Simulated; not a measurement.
# TiO2 (I4_1/amd), small polaron or free electron, part 2 of 3

Aim: find out whether an added electron stays on one Ti atom in TiO2 (I4_1/amd) by distorting the lattice there, how its energy compares with the band edge, and how the answer depends on the level of theory. The model is a cell of 108 host atoms.

Plane-wave PAW DFT, PBE0 form with 0.15 exact exchange; relaxation of all atoms of a supercell at fixed charge in a uniform background.

So far: Set-up; Relaxation with the electron, PBE0 (α = 0.15).

## (2) Relaxation with the electron, PBE0 (α = 0.15) (continued)

Step by step:

| step | energy less that of the first step (eV) | largest force component (eV/Å) |
| --- | --- | --- |
| 1 | 0.0000 | 5.2627 |
| 2 | -2.2197 | 2.3392 |
| 3 | -2.9584 | 0.3853 |
| 4 | -3.0119 | 0.1718 |
| 5 | -3.0107 | 0.1774 |
| 6 | -3.0220 | 0.0942 |
| 7 | -3.0017 | 0.0838 |
| 8 | -3.0271 | 0.0268 |

Relaxation steps 5, 7 were tried and not accepted.

The atoms that moved most (Å, from the sites as typed, ahead of the random displacement, the mean shift of all atoms taken out):

| atom | dx | dy | dz | length |
| --- | --- | --- | --- | --- |
| O107 | 0.002 | 0.196 | -0.045 | 0.201 |
| O51 | 0.196 | 0.001 | 0.045 | 0.201 |
| O63 | -0.195 | 0.003 | 0.046 | 0.200 |
| O71 | 0.003 | -0.194 | -0.045 | 0.199 |
| O54 | 0.000 | -0.002 | 0.195 | 0.195 |
| O106 | -0.002 | 0.000 | -0.195 | 0.195 |
| O48 | 0.000 | -0.006 | -0.005 | 0.008 |
| O28 | -0.006 | 0.001 | 0.003 | 0.007 |

The moves above count from the input, in which the atoms at the trial site were already displaced.

Neighbours of the ideal centre at the end:

| atom | distance (Å) |
| --- | --- |
| Ti103 | 0.004 |
| O107 | 1.925 |
| O51 | 1.928 |
| O63 | 1.928 |
| O71 | 1.929 |
| O106 | 1.986 |
| O54 | 1.989 |
| Ti104 | 3.041 |
| Ti50 | 3.045 |
| Ti68 | 3.046 |
| Ti62 | 3.047 |

The sizes of the moments in the atoms' spheres add to about 1.0 μB, shared by more than 30 atoms in effect: the carrier has spread out.

## (3) The states that it is compared with

Its energy has a meaning only beside the cell without the carrier and the carrier left in the undistorted cell, under the same functional.

Times on 1 × NVIDIA H100 80GB HBM3 with 10 threads of AMD EPYC 7R13 (Zen 3), shared host:

| charge | start | kind | largest moment on one atom (μB) | time |
| --- | --- | --- | --- | --- |
| 0 | ideal sites | relaxation | - | 13 s |
| −1 | ideal sites | single point | 0.02 | 19 s |

## (4) States in the gap, PBE0 (α = 0.15)

A single point on the relaxed atoms asks for the levels and how far each is spread.

Input file qm1_M1_trap.hyb/input.yaml:

```yaml
crystal:
  checkpoint: "../qm1_M1_trap.hrelax.run"
  host: checkpoint
total_charge: -1
basis:
  ecutwfc: 420
  xc_grid: 2
hamiltonian:
  xc: { preset: pbe0, exx: 0.15 }
kpoints:
  mp_grid: { grid: [1, 1, 1] }
magnetization:
  spin_polarized: true
  initial_magnetization: 1
  spin_locking: { lock_magnetization: hard }
scf:
  occupations: { method: fixed }
  max_iter: 80
output:
  forces: true
  charged_corrections:
    epsilon: [6.85, 6.85, 6.28]
    static_epsilon: [61.3, 61.3, 29.32]
    defect_position: [0.666667, 0.666667, 0.5]
  eigenvalues: true
  eigenstates: { localisation: true }
  populations: true
  efg: {}
  write_density: true
  write_potential: true
  volumetric_format: npy
checkpoint:
  read: "../qm1_M1_trap.hrelax.run"
  write: "../qm1_M1_trap.hyb.run"
  compress: false
  write_wavefunctions: true
  write_every: 100000
```

On the command line:

```console
$ dft run input.yaml --threads 10 --pin off --max-ram 65945MiB --backend cuda --events-out ev --progress --plain --runs-dir out
```

Numbers of over 12 decimals in the logs are rounded to 6 here.

The log of the run:

```text
[...]
crystal.checkpoint: the structure is that of <dir>, a `relax` run, at its step 8: its result, under {"exchange":"pbe","correlation":"pbe","exx":{"coeff":0.15,"omega":null}} at a charge of -1 e; 108 atoms read, 1 with a starting moment; [...]
[...]
GPU FFT provider: cuFFT
GPU libraries: cuBLAS 13.8.2, cuFFT 12.4.0, cuSOLVER 12.3.4
Crystal: 108 atoms, lattice volume = 1221.878 Å³
Basis set: ecut = 420 eV, 23913 PW (Γ), exchange–correlation on 160×160×150 points (8 copies of the dense FFT grid, shifted against one another)
Bands: 541, of which v1, the nominal top of the filled ones, is band 433 counted from 1 (432 counted from 0)
Symmetry: 1 space group operations
[...]
k-points: 1
[...]
Stability of the state it starts from, as read at its close in the collinear treatment: not read, because the functional holds exact exchange (a hybrid, or Hartree-Fock), whose exchange loop this test does not read (fock_operator); its run was given moments
[...]
GPU buffer pool allocated for 480000 grid points (all kernels)
[...]
Frozen-core exchange: fock
[...]
SCF iter   2: F=-130976.143907 eV  HF=-130976.143907 eV  |F-HF|=1.48e-9  |Δ(HF+E_count)|=  5.68e-10  Δρ=8.12e-7 (↑8.12e-7 ↓7.07e-7)  dr2=2.26e-9  dr2_m=5.48e-9  M=1.000 μB ∫|m|=1.543 μB  ethr=1.45e-11 (applied; sched 1.35e-12)  ⟨swp⟩=7.0  Hψ=2480  notcnv=0
SCF 1 converged in 2 iterations: F = -130976.143907 eV  dr2 = 2.26e-9
[...]
hybrid outer 1: dexx = +1.727e-9 eV, tail = 2.02e-8 eV
[...]
atom  63  O  V_zz =    +1.995676   η = 0.8687   by run symmetry: allowed
[...]
atom  68  Ti V_zz =    +1.562613   η = 0.0315   by run symmetry: allowed
[...]
atom  71  O  V_zz =    +1.995553   η = 0.8675   by run symmetry: allowed
[...]
atom 103  Ti V_zz =    +1.645822   η = 0.0059   by run symmetry: allowed
[...]
atom 104  Ti V_zz =    +1.586526   η = 0.0161   by run symmetry: allowed
[...]
atom 106  O  V_zz =    +1.992333   η = 0.8825   by run symmetry: allowed
[...]
atom 107  O  V_zz =    +1.996219   η = 0.8665   by run symmetry: allowed
[...]
F Makov-Payne    = n/a  (the rows are of the electrons' constant alone; dft place-levels tells what screens the charge)
[...]
--- Band table (eV) ---
[...]
--- Löwdin populations: 108 sites ---
  site symbol       q [e]    m [muB]
     0     Ti     10.5490     0.0364
     1     Ti     10.5491     0.0362
  [... 47 atoms left out ...]
    49     Ti     10.5490     0.0363
    50      O      6.6944    -0.0044
  [... 2 atoms left out ...]
    53      O      6.6946    -0.0044
  [... 8 atoms left out ...]
    62      O      6.6942    -0.0044
  [... 4 atoms left out ...]
    67     Ti     10.5490     0.0363
  [... 2 atoms left out ...]
    70      O      6.6943    -0.0044
  [... 31 atoms left out ...]
   102     Ti     10.5482     0.0363
   103     Ti     10.5490     0.0361
  [... 1 atom left out ...]
   105      O      6.6946    -0.0044
   106      O      6.6943    -0.0044
  [... 1 atom left out ...]
  spilling = 0.003745 (of n_electrons = 865.000000)
[key lines of the parts left out:]
Magnetization: 1.0000 μB (433.0000 up, 432.0000 down)
Free energy (F): -130976.143907 eV
Fermi energy:    9.542841 (↑ 9.542841, ↓ 6.448180) eV
```

It took 26 s on 1 × NVIDIA H100 80GB HBM3 with 10 threads of AMD EPYC 7R13 (Zen 3), shared host; peak memory 2.7 GiB.

Reading the cycles: dr2 is the Hartree energy of the density residual (eV), the measure of convergence; HF is the Harris–Foulkes estimate of the energy, which meets the free energy F at convergence.

States next to the filling edge at the first k-point, on the run's own zero (eigenstates.tsv). The participation number counts the atoms that a state is spread over, of 108; bands count from 0.

| spin | band | energy (eV) | occupation | participation | largest share on | share |
| --- | --- | --- | --- | --- | --- | --- |
| down | 426 | 6.369 | 1.00 | 56.2 | O11 | 0.03 |
| down | 427 | 6.370 | 1.00 | 56.1 | O15 | 0.02 |
| down | 428 | 6.440 | 1.00 | 73.8 | O106 | 0.02 |
| down | 429 | 6.441 | 1.00 | 77.3 | O15 | 0.01 |
| down | 430 | 6.448 | 1.00 | 55.6 | O82 | 0.02 |
| down | 431 | 6.448 | 1.00 | 54.4 | O27 | 0.03 |
| down | 432 | 10.131 | 0.00 | 52.0 | Ti103 | 0.02 |
| down | 433 | 10.523 | 0.00 | 24.9 | Ti103 | 0.05 |
| down | 434 | 10.524 | 0.00 | 24.9 | Ti68 | 0.05 |
| down | 435 | 10.945 | 0.00 | 46.3 | Ti103 | 0.03 |
| down | 436 | 11.096 | 0.00 | 40.3 | Ti103 | 0.05 |
| up | 427 | 6.383 | 1.00 | 56.1 | O15 | 0.02 |
| up | 428 | 6.452 | 1.00 | 75.3 | O106 | 0.02 |
| up | 429 | 6.452 | 1.00 | 77.3 | O15 | 0.01 |
| up | 430 | 6.462 | 1.00 | 55.7 | O82 | 0.02 |
| up | 431 | 6.463 | 1.00 | 55.0 | O27 | 0.03 |
| up | 432 | 9.543 | 1.00 | 51.8 | Ti61 | 0.02 |
| up | 433 | 10.355 | 0.00 | 24.7 | Ti103 | 0.05 |
| up | 434 | 10.356 | 0.00 | 24.7 | Ti56 | 0.05 |
| up | 435 | 10.820 | 0.00 | 46.2 | Ti103 | 0.03 |
| up | 436 | 11.002 | 0.00 | 36.8 | Ti97 | 0.06 |
| up | 437 | 11.002 | 0.00 | 37.0 | Ti62 | 0.06 |

Under PBE0 form with 0.15 exact exchange at the zone centre alone, the highest filled state is spin up, spread over 52 of 108 atoms, and the lowest empty one, 0.59 eV above it, is spin down, spread over 52 of 108 atoms.

Valence electrons by atom (Löwdin), nearest atoms first, with the excess over far atoms of the same element, which can also hold differences between inequivalent host sites (the log counts sites from 0):

| atom | distance from the centre (Å) | electrons | excess |
| --- | --- | --- | --- |
| Ti103 | 0.00 | 10.548 | -0.001 |
| O107 | 1.93 | 6.694 | 0.000 |
| O51 | 1.93 | 6.694 | 0.000 |
| O63 | 1.93 | 6.694 | 0.000 |
| O71 | 1.93 | 6.694 | 0.000 |
| O106 | 1.99 | 6.695 | 0.000 |
| O54 | 1.99 | 6.695 | 0.000 |
| Ti104 | 3.04 | 10.549 | 0.000 |

Spin density in the ab plane at fractional z = 0.500, through the centre, with atoms of O and Ti within 0.45 Å of it.

Ten even steps from '_' (-0.20 × 1e-2 e/Å³) to '@' (2.39 × 1e-2 e/Å³), each cell a mean:
```
%%%%--..______..::##%%%%##::________..--%%%%@@==..________..++@@
..--::..______..::--::::--....______..::--..--::..________..----
__....__________....____....__________..______..__________....__
________________________________________________________________
________________________________________________________________
__......________............________......__......________......
--**--..______..::**====++::..______..--**--**==..________..==++
@@##::__________..**@@@@++..__________::##@@@@--..________..--@@
%%%%--..______..::##%%%%##::________..--%%%%@@==..________..++@@
..--::..______..::--::::--....______..::--..--::..________..----
__....__________....____....__________..______..__________....__
________________________________________________________________
________________________________________________________________
__......________............________......__......________......
--**--..______..::**====++::..______..--**--**==..________..==++
@@##::__________..**@@@@++..__________::##@@@@--..________..--@@
%%%%--..______..::##%%%%##::________..--%%%%@@==..________..++@@
..--::..______..::--::::--....______..::--..--::..________..----
__....__________....____....__________..______..__________....__
________________________________________________________________
________________________________________________________________
__......________............________......__......________......
--**--..______..::**====++::..______..--**--**==..________..==++
@@##::__________..**@@@@++..__________::##@@@@--..________..--@@
```
Columns run along a (11.3 Å), rows up along b (11.3 Å). Atoms in or near the plane, at fractional coordinates: O at (0.32, 0.15), Ti at (0.00, 0.00), O at (0.18, 0.01), O at (0.32, 0.49), Ti at (0.00, 0.33), O at (0.18, 0.35), O at (0.32, 0.82), Ti at (0.00, 0.67), O at (0.18, 0.68), O at (0.65, 0.15), Ti at (0.33, 0.00), O at (0.51, 0.01), O at (0.65, 0.49), Ti at (0.33, 0.33) and more.

Electrostatic potential energy in the ab plane at fractional z = 0.500, through the centre, with atoms of O and Ti within 0.45 Å of it. With pseudopotentials it is smooth inside the atoms' cores, unlike the true potential.

Ten even steps from '_' (-31 eV) to '@' (15 eV), each cell a mean:
```
__..==##++--==##++..____..**##==--**##==______--##**----##**::__
--++##%%@@@@@@@@%%++====**%%@@@@@@@@%%##++--==**%%@@@@@@@@%%**==
**%%@@@@@@@@@@@@@@%%****%%@@@@@@@@@@@@@@##**##%%@@@@@@@@@@@@%%##
..++@@@@@@@@@@@@@@**..::**@@@@@@@@@@@@%%==..--%%@@@@@@@@@@@@##::
::**@@@@@@@@@@@@@@**----##@@@@@@@@@@@@%%++::==%%@@@@@@@@@@@@%%==
**##%%@@@@@@@@@@%%##****%%@@@@@@@@@@@@%%##**##%%@@@@@@@@@@@@%%##
..--**%%%%####%%##--..::==##%%####%%%%++::..::++%%%%####%%##==::
____--##--..--**++______..++**::..==##--______::**++....++**::__
__..==##++--==##++..____..**##==--**##==______--##**----##**::__
--++##%%@@@@@@@@%%++====**%%@@@@@@@@%%##++--==**%%@@@@@@@@%%**==
**%%@@@@@@@@@@@@@@%%****%%@@@@@@@@@@@@@@##**##%%@@@@@@@@@@@@%%##
..++@@@@@@@@@@@@@@**..::**@@@@@@@@@@@@%%==..--%%@@@@@@@@@@@@##::
::**@@@@@@@@@@@@@@**----##@@@@@@@@@@@@%%++::==%%@@@@@@@@@@@@%%==
**##%%@@@@@@@@@@%%##****%%@@@@@@@@@@@@%%##**##%%@@@@@@@@@@@@%%##
..--**%%%%**##%%##--..::==##%%####%%%%++::..::++%%%%####%%##==::
____--##--..--**++______..++**::..==##--______::**++....++**::__
__..==##++--==##++..____..**##==--**##==______--##**----##**::__
--++##%%@@@@@@@@%%++====++%%@@@@@@@@%%##++--==**%%@@@@@@@@%%**==
**%%@@@@@@@@@@@@@@%%****%%@@@@@@@@@@@@@@##**##%%@@@@@@@@@@@@%%##
..++@@@@@@@@@@@@@@**..::**@@@@@@@@@@@@%%==..::%%@@@@@@@@@@@@##::
::**@@@@@@@@@@@@@@**----##@@@@@@@@@@@@%%++::==%%@@@@@@@@@@@@%%==
**##%%@@@@@@@@@@%%##****%%@@@@@@@@@@@@%%##**##%%@@@@@@@@@@@@%%##
..--**%%%%**##%%##--..::==##%%####%%%%**::..::++%%%%####%%##==::
____--##--..--**++______..++**::..==##--______::**++....++**::__
```
Columns run along a (11.3 Å; values clipped at the 3rd and 97th percentile), rows up along b (11.3 Å). Atoms in or near the plane, at fractional coordinates: O at (0.32, 0.15), Ti at (0.00, 0.00), O at (0.18, 0.01), O at (0.32, 0.49), Ti at (0.00, 0.33), O at (0.18, 0.35), O at (0.32, 0.82), Ti at (0.00, 0.67), O at (0.18, 0.68), O at (0.65, 0.15), Ti at (0.33, 0.00), O at (0.51, 0.01), O at (0.65, 0.49), Ti at (0.33, 0.33) and more.

(Part 2 of 3 ends here.)

[Logs are printed without paths, hosts, clocks, repeated set-up lines and the standing remarks that a program may print on its own settings, such as how far it seeks lower states.]

[Hosts, paths, dates, database ids (printed as entryN), source tags and the programs' standing remarks are cut or masked in the printed files.]

[For some hosts the program warned that the k-mesh of the response run may be too coarse for force constants and the static dielectric constant; such warnings are not shown here.]
